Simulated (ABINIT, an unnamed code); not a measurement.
## GeS2 (P4_2/nmc): G0W0 with ABINIT, start to end

How does a plane-wave GW calculation on GeS2 (P4_2/nmc) run from the first input to the gap?

Main program and level: ABINIT 10.8.3; LDA and many-body steps on it, plane waves.

This is a report of a sequence of runs, with most program output left out.

### 1. The structure

It takes space group P4_2/nmc (No. 137, tetragonal). The conventional cell has a = 3.487 Å, b = 3.487 Å, c = 11.380 Å, α = 90.00°, β = 90.00°, γ = 90.00°. Nearest to Ge lie 4 S at 2.24 Å. Nearest to S lie 2 Ge at 2.24 Å. Farther neighbours and most contacts between anions are not listed.

The cell and positions are those that the Materials Project relaxed with its own functionals (PBE, PBE+U or r2SCAN), kept fixed.

### 2. Ground state

This step: ABINIT 10.8.3; DFT, LDA, plane waves, norm-conserving pseudopotentials.

The ground-state density comes first.

run.abi reads:

```
acell 3*1.0 Angstrom
rprim 
  3.487349550000 0.000000000000 0.000000000000
  0.000000000000 3.487349550000 0.000000000000
  0.000000000000 0.000000000000 11.380426210000
ntypat 2
znucl 32 16
natom 6
typat 1 1 2 2 2 2
xred 
  0.000000000000 0.000000000000 0.500000000000
  0.500000000000 0.500000000000 -0.000000000000
  0.000000000000 0.500000000000 0.876543660000
  0.000000000000 0.500000000000 0.376543660000
  0.500000000000 0.000000000000 0.623456340000
  0.500000000000 0.000000000000 0.123456340000
pp_dirpath "pseudos"
pseudos "Ge.upf, S.upf"
ecut 56
ngkpt 6 6 2
nshiftk 1
shiftk 0 0 0
kptopt 1
chksymbreak 0
nband 41
occopt 1
tolvrs 1e-10
nstep 60
prtwf 0
optforces 0
optstress 0
indata_prefix "in"
outdata_prefix "out"
tmpdata_prefix "tmp"
```

Command:

```console
OMP_NUM_THREADS=1 mpirun -n 4 abinit run.abi > log
```

Wall time 2.5 min (4 MPI ranks of Arm Neoverse V2, shared host); peak memory 0.79 GiB.

This step gave:

* total energy: -16413.8144 eV
* gap: 0.8966 eV
* k of the valence top: 0.5, 0, 0
* k of the conduction bottom: 0, 0, 0
* least direct gap: 1.150 eV

The gap is indirect, with the least direct gap 0.25 eV higher.

### 3. Bands along the symmetry lines

The cheap functional maps the bands first; the places of the edges decide which points the dearer methods must see.

run.abi reads:

```
acell 3*1.0 Angstrom
rprim 
  3.487349550000 0.000000000000 0.000000000000
  0.000000000000 3.487349550000 0.000000000000
  0.000000000000 0.000000000000 11.380426210000
ntypat 2
znucl 32 16
natom 6
typat 1 1 2 2 2 2
xred 
  0.000000000000 0.000000000000 0.500000000000
  0.500000000000 0.500000000000 -0.000000000000
  0.000000000000 0.500000000000 0.876543660000
  0.000000000000 0.500000000000 0.376543660000
  0.500000000000 0.000000000000 0.623456340000
  0.500000000000 0.000000000000 0.123456340000
pp_dirpath "pseudos"
pseudos "Ge.upf, S.upf"
ecut 56
iscf -2
irdden 1
kptopt 0
nkpt 75
kpt 
  0.00000000 0.00000000 0.00000000
  0.00000000 0.06250000 0.00000000
  0.00000000 0.12500000 0.00000000
  0.00000000 0.18750000 0.00000000
  0.00000000 0.25000000 0.00000000
  0.00000000 0.31250000 0.00000000
  0.00000000 0.37500000 0.00000000
  0.00000000 0.43750000 0.00000000
  0.00000000 0.50000000 0.00000000
  0.06250000 0.50000000 0.00000000
  0.12500000 0.50000000 0.00000000
  0.18750000 0.50000000 0.00000000
  0.25000000 0.50000000 0.00000000
  0.31250000 0.50000000 0.00000000
  0.37500000 0.50000000 0.00000000
  0.43750000 0.50000000 0.00000000
  0.50000000 0.50000000 0.00000000
  0.43750000 0.43750000 0.00000000
  0.37500000 0.37500000 0.00000000
  0.31250000 0.31250000 0.00000000
  0.25000000 0.25000000 0.00000000
  0.18750000 0.18750000 0.00000000
  0.12500000 0.12500000 0.00000000
  0.06250000 0.06250000 0.00000000
  0.00000000 0.00000000 0.00000000
  0.00000000 0.00000000 0.06250000
  0.00000000 0.00000000 0.12500000
  0.00000000 0.00000000 0.18750000
  0.00000000 0.00000000 0.25000000
  0.00000000 0.00000000 0.31250000
  0.00000000 0.00000000 0.37500000
  0.00000000 0.00000000 0.43750000
  0.00000000 0.00000000 0.50000000
  0.00000000 0.06250000 0.50000000
  0.00000000 0.12500000 0.50000000
  0.00000000 0.18750000 0.50000000
  0.00000000 0.25000000 0.50000000
  0.00000000 0.31250000 0.50000000
  0.00000000 0.37500000 0.50000000
  0.00000000 0.43750000 0.50000000
  0.00000000 0.50000000 0.50000000
  0.06250000 0.50000000 0.50000000
  0.12500000 0.50000000 0.50000000
  0.18750000 0.50000000 0.50000000
  0.25000000 0.50000000 0.50000000
  0.31250000 0.50000000 0.50000000
  0.37500000 0.50000000 0.50000000
  0.43750000 0.50000000 0.50000000
  0.50000000 0.50000000 0.50000000
  0.43750000 0.43750000 0.50000000
  0.37500000 0.37500000 0.50000000
  0.31250000 0.31250000 0.50000000
  0.25000000 0.25000000 0.50000000
  0.18750000 0.18750000 0.50000000
  0.12500000 0.12500000 0.50000000
  0.06250000 0.06250000 0.50000000
  0.00000000 0.00000000 0.50000000
  0.00000000 0.50000000 0.00000000
  0.00000000 0.50000000 0.06250000
  0.00000000 0.50000000 0.12500000
  0.00000000 0.50000000 0.18750000
  0.00000000 0.50000000 0.25000000
  0.00000000 0.50000000 0.31250000
  0.00000000 0.50000000 0.37500000
  0.00000000 0.50000000 0.43750000
  0.00000000 0.50000000 0.50000000
  0.50000000 0.50000000 0.00000000
  0.50000000 0.50000000 0.06250000
  0.50000000 0.50000000 0.12500000
  0.50000000 0.50000000 0.18750000
  0.50000000 0.50000000 0.25000000
  0.50000000 0.50000000 0.31250000
  0.50000000 0.50000000 0.37500000
  0.50000000 0.50000000 0.43750000
  0.50000000 0.50000000 0.50000000
istwfk *1
nband 41
nbdbuf 2
tolwfr 1e-08
nstep 40
prtwf 0
prtvol 0
indata_prefix "in"
outdata_prefix "out"
tmpdata_prefix "tmp"
```

It took 6.1 min on 4 MPI ranks; peak memory 1.3 GiB; 25 min of CPU time.

Numbers from this step:

* gap: 0.8795 eV
* k of the valence top: 0, 0.4375, 0.5
* k of the conduction bottom: 0, 0, 0
* least direct gap: 1.150 eV

The gap is 0.879 eV, −0.017 eV from the run before at this level.

Electronic bands along the path, in eV, zero at the top of the highest filled band:

```
    point  band 31  band 32  band 33  band 34  band 35  band 36  band 37  band 38
        Γ    -0.59    -0.59    -0.27    -0.27     0.88     1.66     1.88     1.94
  halfway    -1.49    -1.39    -0.36    -0.12     1.54     1.80     3.93     4.10
        X    -1.79    -1.79    -0.02    -0.02     1.46     1.46     4.22     4.22
  halfway    -2.11    -2.11    -1.22    -1.22     2.27     2.27     3.66     3.66
        M    -3.03    -3.03    -1.83    -1.83     1.81     1.81     2.52     2.52
  halfway    -2.03    -1.50    -1.31    -0.81     2.39     3.24     3.86     4.08
        Γ    -0.59    -0.59    -0.27    -0.27     0.88     1.66     1.88     1.94
  halfway    -0.57    -0.57    -0.30    -0.30     1.10     1.70     1.78     1.89
        Z    -0.53    -0.53    -0.33    -0.33     1.50     1.50     1.79     1.79
  halfway    -1.94    -0.96    -0.33    -0.14     1.32     1.90     3.93     4.18
        R    -2.07    -2.07    -0.02    -0.02     1.60     1.60     4.30     4.30
  halfway    -2.19    -2.19    -1.19    -1.19     2.17     2.17     3.59     3.59
        A    -3.00    -3.00    -1.87    -1.87     1.90     1.90     3.04     3.04
  halfway    -1.78    -1.78    -1.00    -1.00     2.79     2.79     4.08     4.08
        Z    -0.53    -0.53    -0.33    -0.33     1.50     1.50     1.79     1.79
jump to X    -1.79    -1.79    -0.02    -0.02     1.46     1.46     4.22     4.22
  halfway    -1.92    -1.92    -0.02    -0.02     1.53     1.53     4.26     4.26
        R    -2.07    -2.07    -0.02    -0.02     1.60     1.60     4.30     4.30
jump to M    -3.03    -3.03    -1.83    -1.83     1.81     1.81     2.52     2.52
  halfway    -3.01    -3.01    -1.85    -1.85     1.86     1.86     2.66     2.66
        A    -3.00    -3.00    -1.87    -1.87     1.90     1.90     3.04     3.04
```

### 4. Empty states on the mesh, 4×4×1 mesh, 312 bands

The sums over transitions need many empty states on a uniform mesh; this step solves for them.

run.abi reads:

```
acell 3*1.0 Angstrom
rprim 
  3.487349550000 0.000000000000 0.000000000000
  0.000000000000 3.487349550000 0.000000000000
  0.000000000000 0.000000000000 11.380426210000
ntypat 2
znucl 32 16
natom 6
typat 1 1 2 2 2 2
xred 
  0.000000000000 0.000000000000 0.500000000000
  0.500000000000 0.500000000000 -0.000000000000
  0.000000000000 0.500000000000 0.876543660000
  0.000000000000 0.500000000000 0.376543660000
  0.500000000000 0.000000000000 0.623456340000
  0.500000000000 0.000000000000 0.123456340000
pp_dirpath "pseudos"
pseudos "Ge.upf, S.upf"
ecut 56
ngkpt 4 4 1
nshiftk 1
shiftk 0 0 0
kptopt 1
chksymbreak 0
iscf -2
irdden 1
istwfk *1
nband 312
nbdbuf 28
tolwfr 1e-09
nstep 60
prtvol 0
indata_prefix "in"
outdata_prefix "out"
tmpdata_prefix "tmp"
```

Wall time 8.6 min (4 MPI ranks); peak memory 1 GiB.

Numbers from this step:

```
gap                                                           : 0.8966 eV
k of the valence top                                          : 0.5, 0, 0
k of the conduction bottom                                    : 0, 0, 0
least direct gap                                              : 1.150 eV
k points computed                                             : 6
lowest point of the top converged band, above the valence top : 77.1429 eV
```

On this mesh the gap is 0.897 eV.

### 5. Screening, 4×4×1 mesh, 284 bands, screening to 217.7 eV

The RPA dielectric matrix is built and inverted for each q.

This step: RPA screening on LDA, plane waves, norm-conserving pseudopotentials.

Edit run.abi of step 4 so:

```diff
@@ -24,10 +24,11 @@
 chksymbreak 0
-iscf -2
-irdden 1
 istwfk *1
-nband 312
-nbdbuf 28
-tolwfr 1e-09
-nstep 60
-prtvol 0
+occopt 1
+irdwfk 1
+optdriver 3
+nband 284
+ecuteps 8
+inclvkb 2
+awtr 1
+symchi 1
 indata_prefix "in"
```

Run time: 9.7 min. Hardware: 4 MPI ranks; peak memory 5.2 GiB; 39 min of CPU time.

This step gave:

| Item | Value |
| --- | --- |
| ε∞ with local fields, on this mesh, along the program's q direction | 8.531 |
| the same without local fields | 9.893 |
| plasma frequency | 26.03 eV |
| plane waves in the screening matrix | 1011 |

Local fields lower ε∞ by 14 %. On a Γ-centred mesh this coarse the value itself is usually too large, while a short band sum pulls it down.

### 6. Self-energy, 4×4×1 mesh, 284 bands, screening to 217.7 eV

The self-energy is evaluated for the states that the input lists, and the levels follow from it, in one-shot runs by the linearised quasiparticle equation.

This step: G0W0 on LDA, plane waves, norm-conserving pseudopotentials.

Edit run.abi of step 5 so:

```diff
@@ -27,8 +27,17 @@
 irdwfk 1
-optdriver 3
+optdriver 4
 nband 284
+gwcalctyp 0
+ecutsigx 56
+symsigma 1
+nkptgw 2
+kptgw 
+  0.5000000000 0.0000000000 0.0000000000
+  0.0000000000 0.0000000000 0.0000000000
+bdgw 
+  33 36
+  33 36
 ecuteps 8
-inclvkb 2
-awtr 1
-symchi 1
+irdscr 1
+ppmodel 1
 indata_prefix "in"
```

It took 2.9 min on 4 MPI ranks; peak memory 5.3 GiB; 12 min of CPU time.

Numbers from this step:

* G0W0 gap on the points computed: 2.497 eV
* starting gap on the mesh: 0.8966 eV
* k of the valence top: 0.5, 0, 0
* k of the conduction bottom: 0, 0, 0
* Z at the valence top: 0.764
* Z at the conduction bottom: 0.791
* least direct G0W0 gap on the computed points: 2.7 eV

The gap on the mesh goes from 0.90 eV to 2.50 eV, a correction of +1.60 eV.

Limits: finite bands, cutoff and mesh; no spin-orbit coupling; coarse k mesh. v1 is the top filled band, c1 the lowest empty one. The levels before and after the correction (eV, zero at the valence-band top of each column):

```
           conduction bottom  valence top
Kohn-Sham               0.90         0.00
     G0W0               2.50         0.00
```

```
                     level  energy (eV)
Kohn-Sham  (0.5 0 0) v2-v1        0.000
Kohn-Sham  (0.5 0 0) c1-c2        1.478
Kohn-Sham          Γ v2-v1       -0.254
Kohn-Sham             Γ c1        0.897
Kohn-Sham             Γ c2        1.681
     G0W0  (0.5 0 0) v2-v1        0.000
     G0W0  (0.5 0 0) c1-c2        3.087
     G0W0          Γ v2-v1       -0.203
     G0W0             Γ c1        2.497
     G0W0             Γ c2        3.282
```

### 7. Where the time went

Times are wall times on 4 MPI ranks of Arm Neoverse V2, shared host, good to a factor of about two.

```
                          step     time  share  memory (GiB)
                  ground state  2.5 min    8 %          0.79
bands along the symmetry lines  6.1 min   20 %           1.3
      empty states on the mesh  8.6 min   29 %             1
                     screening  9.7 min   33 %           5.2
                   self-energy  2.9 min   10 %           5.3
```

### 8. What came out

* LDA gap: 0.88 eV, indirect
* G0W0 gap on the mesh: 2.50 eV
* GW settings: 4×4×1 mesh, 284 bands, screening to 217.7 eV, Godby-Needs plasmon pole
* known limits: not at the basis limit; no spin-orbit coupling; coarse k mesh

G0W0 moves the gap on the mesh from 0.90 eV to 2.50 eV (+1.60 eV), with Z of 0.76 and 0.79 at the edges. Local fields lower the RPA ε∞ on this mesh from 9.89 to 8.53; a Γ-centred mesh this coarse tends to raise both, most where the direct gap is narrow, while a short band sum lowers them. Only 2 of the mesh's irreducible points were corrected, so a valley elsewhere could overtake. Bands and cutoff are finite, so the gap is not at the basis limit. The miss can reach some tenths of an eV and take either sign; the mesh is an error of its own. In the G0W0 run levels were corrected at 2 k points alone, so a gap called «on the mesh» is the least over those, and an edge elsewhere would be missed. The 4×4×1 mesh is coarse for this cell, which bears on the long-range parts of exchange and screening. The many-body steps are scalar-relativistic: spin-orbit coupling is not in them.

[Paths, hosts, dates, memory and timing lines, banners, echoed tables and standing remarks are left out of the program output.]

[Logs are printed without paths, hosts, clocks, repeated set-up lines and the standing remarks that a program may print on its own settings, such as how far it seeks lower states.]

[Runs of the session that timed out or met a known fault of the program may be left out.]

[Hosts, paths, dates, database ids (printed as entryN), source tags and the programs' standing remarks are cut or masked in the printed files.]

[G0W0 gaps are taken among the corrected bands and points alone; a level outside them can change the order at an edge.]

[Where the unnamed code stands beside ABINIT at settings called matched, ABINIT's density can come from a denser mesh and the files from another edition; pairs whose starting gaps differed by over 0.03 eV were left out, so agreement reads better than it is.]
